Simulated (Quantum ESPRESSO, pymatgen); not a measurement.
# TiO2 (Anatase): is the PBE cell converged?, part 2 of 2

The experiment: a structure determination of TiO2 (Anatase) (doi:10.1524/zkri.1972.136.3-4.273, 1972; from the Crystallography Open Database) gives coordinates of symmetry I4_1/amd and, in the standard setting, a = 3.7842 Å, c = 9.5146 Å, at 298.15 K. Of 3 other database entries left by a screen for date, conditions and known doubts (one for each paper, copies merged, outliers from papers on other subjects dropped), 3 agree within 0.3 % on the edges; their volumes differ by 0.0 to +0.1 %. The database also has entries of this formula in P4_2/mnm, Pbca and Pbcn, which weren't examined. The runs start from another database entry of the same phase, one of these (a = 3.7850 Å, c = 9.5196 Å). The calculations give a static lattice, without the thermal and zero-point expansion that the measured cell holds, so a cell somewhat smaller than measured can be the better one. Before PBE is judged against this, how far do numerical settings move its result?

Plane-wave DFT relaxations.

So far. Step 2 (PBE, the base run (Quantum ESPRESSO, GBRV 1.5 …): PBE: volume error +2.9 %. Step 3 (PBE, cutoff 735 eV): PBE, cutoff 735 eV: volume error +2.8 %, against +2.9 % for PBE; the edges move by 0.04 % at most.

### 4. PBE, k-mesh 8×8×8

Level of this step: DFT, PBE, plane waves, GBRV 1.5 ultrasoft potentials, scalar-relativistic, no spin, cell and ions relaxed at zero pressure, no thermal or zero-point expansion (Quantum ESPRESSO).

This run takes the base input with another k-mesh, to see whether the cell has converged in Brillouin-zone sampling.

pw.in

```
&control
  calculation = 'vc-relax'
  pseudo_dir = './'
  outdir = './tmp'
  disk_io = 'none'
  tstress = .true.
  tprnfor = .true.
  forc_conv_thr = 3.89e-04
  etot_conv_thr = 1.0e-4
  nstep = 60
/
&system
  ibrav = 0
  nat = 6
  ntyp = 2
  ecutwfc = 40
  ecutrho = 240
  occupations = 'smearing'
  smearing = 'fd'
  degauss = 0.00367
/
&electrons
  conv_thr = 3.0e-08
  mixing_beta = 0.4
  electron_maxstep = 120
/
&ions
/
&cell
  press_conv_thr = 0.15
/
ATOMIC_SPECIES
  Ti 47.867 ti_pbe_v1.4.uspp.F.UPF
  O 15.999 o_pbe_v1.2.uspp.F.UPF
CELL_PARAMETERS angstrom
  -1.89250000 1.89250000 4.75980000
  1.89250000 -1.89250000 4.75980000
  1.89250000 1.89250000 -4.75980000
ATOMIC_POSITIONS crystal
  Ti 0.00000000 0.00000000 0.00000000
  Ti 0.75000000 0.25000000 0.50000000
  O 0.21017000 0.21017000 0.00000000
  O 0.96017000 0.46017000 0.50000000
  O 0.53983000 0.03983000 0.50000000
  O 0.78983000 0.78983000 0.00000000
K_POINTS automatic
  8 8 8 0 0 0
```

Started as:

```sh
$ OMP_NUM_THREADS=1 mpirun -n 8 pw.x -nk 8 -in pw.in > pw.x.log
```

The log of the run:

```text
[banner, memory and clock lines left out]
Program PWSCF v.7.5 starts

          URL

     Message from routine setup:
     using ibrav=0 with symmetry is DISCOURAGED, use correct ibrav instead

     G-vector sticks info

     bravais-lattice index     =            0
     lattice parameter (alat)  =      10.3192  a.u.
     unit-cell volume          =     460.1687 (a.u.)^3
     number of atoms/cell      =            6
[...]
Computing stress (Cartesian axis) and pressure

     negative rho (up, down):  2.443E-03 0.000E+00
          total   stress  (Ry/bohr**3)                   (kbar)     P=        0.50
[...]
-0.00000000   0.00000245  -0.00000000           -0.00        0.36       -0.00
   0.00000000  -0.00000000   0.00000538            0.00       -0.00        0.79

     Message from routine punch:
     Nothing written, as per user request (disk_io='none')

     [... timings left out ...]
[key lines of the parts left out:]
!    total energy              =    -368.46466781 Ry
the Fermi energy is     8.1011 ev
convergence has been achieved in  15 iterations
```

Elapsed: 3.1 min, on 8 MPI ranks of Arm Neoverse V1, shared host; peak memory 0.76 GiB.

Conventional cell: a = 3.8024 Å (+0.48 %), c = 9.6937 Å (+1.88 %); volume 11.679 Å³ an atom.

PBE, k-mesh 8×8×8: volume error +2.9 %, against +2.9 % for PBE; the edges move by 0.00 % at most.

### 5. PBE, cutoff 408 eV

This run takes the base input with another plane-wave cutoff, for wavefunctions and density alike. Stress converges more slowly with the basis than energy does, so cells feel a low cutoff first.

Changes to pw.in since step 4:

```diff
@@ -15,4 +15,4 @@
   ntyp = 2
-  ecutwfc = 40
-  ecutrho = 240
+  ecutwfc = 30
+  ecutrho = 180
   occupations = 'smearing'
@@ -46,2 +46,2 @@
 K_POINTS automatic
-  8 8 8 0 0 0
+  10 10 10 0 0 0
```

The log of the run:

```text
[banner, memory and clock lines left out]
Program PWSCF v.7.5 starts

          URL

     Message from routine setup:
     using ibrav=0 with symmetry is DISCOURAGED, use correct ibrav instead

     G-vector sticks info

     bravais-lattice index     =            0
     lattice parameter (alat)  =      10.3192  a.u.
     unit-cell volume          =     460.1687 (a.u.)^3
     number of atoms/cell      =            6
[...]
Computing stress (Cartesian axis) and pressure

     negative rho (up, down):  2.025E-03 0.000E+00
          total   stress  (Ry/bohr**3)                   (kbar)     P=      -10.30
[...]
-0.00000000  -0.00005895   0.00000000           -0.00       -8.67        0.00
   0.00000000   0.00000000  -0.00009221            0.00        0.00      -13.56

     Message from routine punch:
     Nothing written, as per user request (disk_io='none')

     [... timings left out ...]
[key lines of the parts left out:]
!    total energy              =    -368.42147359 Ry
the Fermi energy is     8.6684 ev
convergence has been achieved in  15 iterations
```

It took 2.1 min on 8 MPI ranks; peak memory 0.58 GiB.

Conventional cell: a = 3.7720 Å (-0.32 %), c = 9.4164 Å (-1.03 %); volume 11.165 Å³ an atom.

The last calculation, on a fresh basis, leaves -1.03 GPa. That residue limits the comparison, and a cutoff test may show a larger error.

PBE, cutoff 408 eV: volume error -1.7 %, against +2.9 % for PBE; the edges move by 2.86 % at most.

### 6. PBE, k-mesh 13×13×13

This run takes the base input with another k-mesh, to see whether the cell has converged in Brillouin-zone sampling.

Changes to pw.in since step 5:

```diff
@@ -15,4 +15,4 @@
   ntyp = 2
-  ecutwfc = 30
-  ecutrho = 180
+  ecutwfc = 40
+  ecutrho = 240
   occupations = 'smearing'
@@ -46,2 +46,2 @@
 K_POINTS automatic
-  10 10 10 0 0 0
+  13 13 13 0 0 0
```

The log of the run:

```text
[banner, memory and clock lines left out]
Program PWSCF v.7.5 starts

          URL

     Message from routine setup:
     using ibrav=0 with symmetry is DISCOURAGED, use correct ibrav instead

     G-vector sticks info

     bravais-lattice index     =            0
     lattice parameter (alat)  =      10.3192  a.u.
     unit-cell volume          =     460.1687 (a.u.)^3
     number of atoms/cell      =            6
[...]
Computing stress (Cartesian axis) and pressure

     negative rho (up, down):  2.443E-03 0.000E+00
          total   stress  (Ry/bohr**3)                   (kbar)     P=        0.54
[...]
0.00000000   0.00000274   0.00000000            0.00        0.40        0.00
   0.00000000   0.00000000   0.00000556            0.00        0.00        0.82

     Message from routine punch:
     Nothing written, as per user request (disk_io='none')

     [... timings left out ...]
[key lines of the parts left out:]
!    total energy              =    -368.46466740 Ry
the Fermi energy is     8.0770 ev
convergence has been achieved in  17 iterations
```

The job ended after 9.1 min (8 MPI ranks; peak memory 0.9 GiB; 73 min of CPU time).

Conventional cell: a = 3.8024 Å (+0.48 %), c = 9.6938 Å (+1.88 %); volume 11.679 Å³ an atom.

PBE, k-mesh 13×13×13: volume error +2.9 %, against +2.9 % for PBE; the edges move by 0.00 % at most.

### 7. Side by side

| run | Δa (%) | Δc (%) | c/a | ΔV (%) | largest atom shift from the start (Å) | wall time |
| --- | --- | --- | --- | --- | --- | --- |
| PBE | +0.48 | +1.88 | 2.5494 | +2.9 | 0.034 | 4.9 min |
| PBE, cutoff 735 eV | +0.45 | +1.85 | 2.5492 | +2.8 | 0.034 | 7.3 min |
| PBE, k-mesh 8×8×8 | +0.48 | +1.88 | 2.5494 | +2.9 | 0.034 | 3.1 min |
| PBE, cutoff 408 eV | -0.32 | -1.03 | 2.4964 | -1.7 | 0.001 | 2.1 min |
| PBE, k-mesh 13×13×13 | +0.48 | +1.88 | 2.5494 | +2.9 | 0.034 | 9.1 min |

The measured c/a is 2.5143. Shifts are changes of fractional coordinates times the final cell. Quantum ESPRESSO times are on 8 MPI ranks of Arm Neoverse V1, shared host.

### 8. Results

```
measured volume                  : 11.354 Å³ an atom
PBE, base settings               : 11.679 Å³ an atom (+2.9 %)
range over the runs of the table : -1.7 to +2.9 %
```

Among the runs of the table, settings move the PBE volume by 4.5 points at most (PBE, cutoff 408 eV) and single edges by 2.92 %, against a volume error of +2.9 % in the base run. A denser mesh and a higher cutoff move no edge by more than 0.04 %. Thermal and zero-point motion add to the measured volume, from a few tenths of a percent in stiff or open networks to a few percent in soft salts, soft metals and crystals of the lightest elements. A static lattice lacks it, so the fair target lies below the measured volume, by an amount that wasn't calculated. The series held 11 more runs that this account leaves out, of which 2 used unsound settings on purpose and 1 other didn't finish. Their results may lie outside the ranges given here.

[Logs are printed without paths, hosts, clocks, repeated set-up lines and the standing remarks that a program may print on its own settings, such as how far it seeks lower states.]

[Hosts, paths, dates, database ids (printed as entryN), source tags and the programs' standing remarks are cut or masked in the printed files.]

[Quantum ESPRESSO's closing line is left out.]
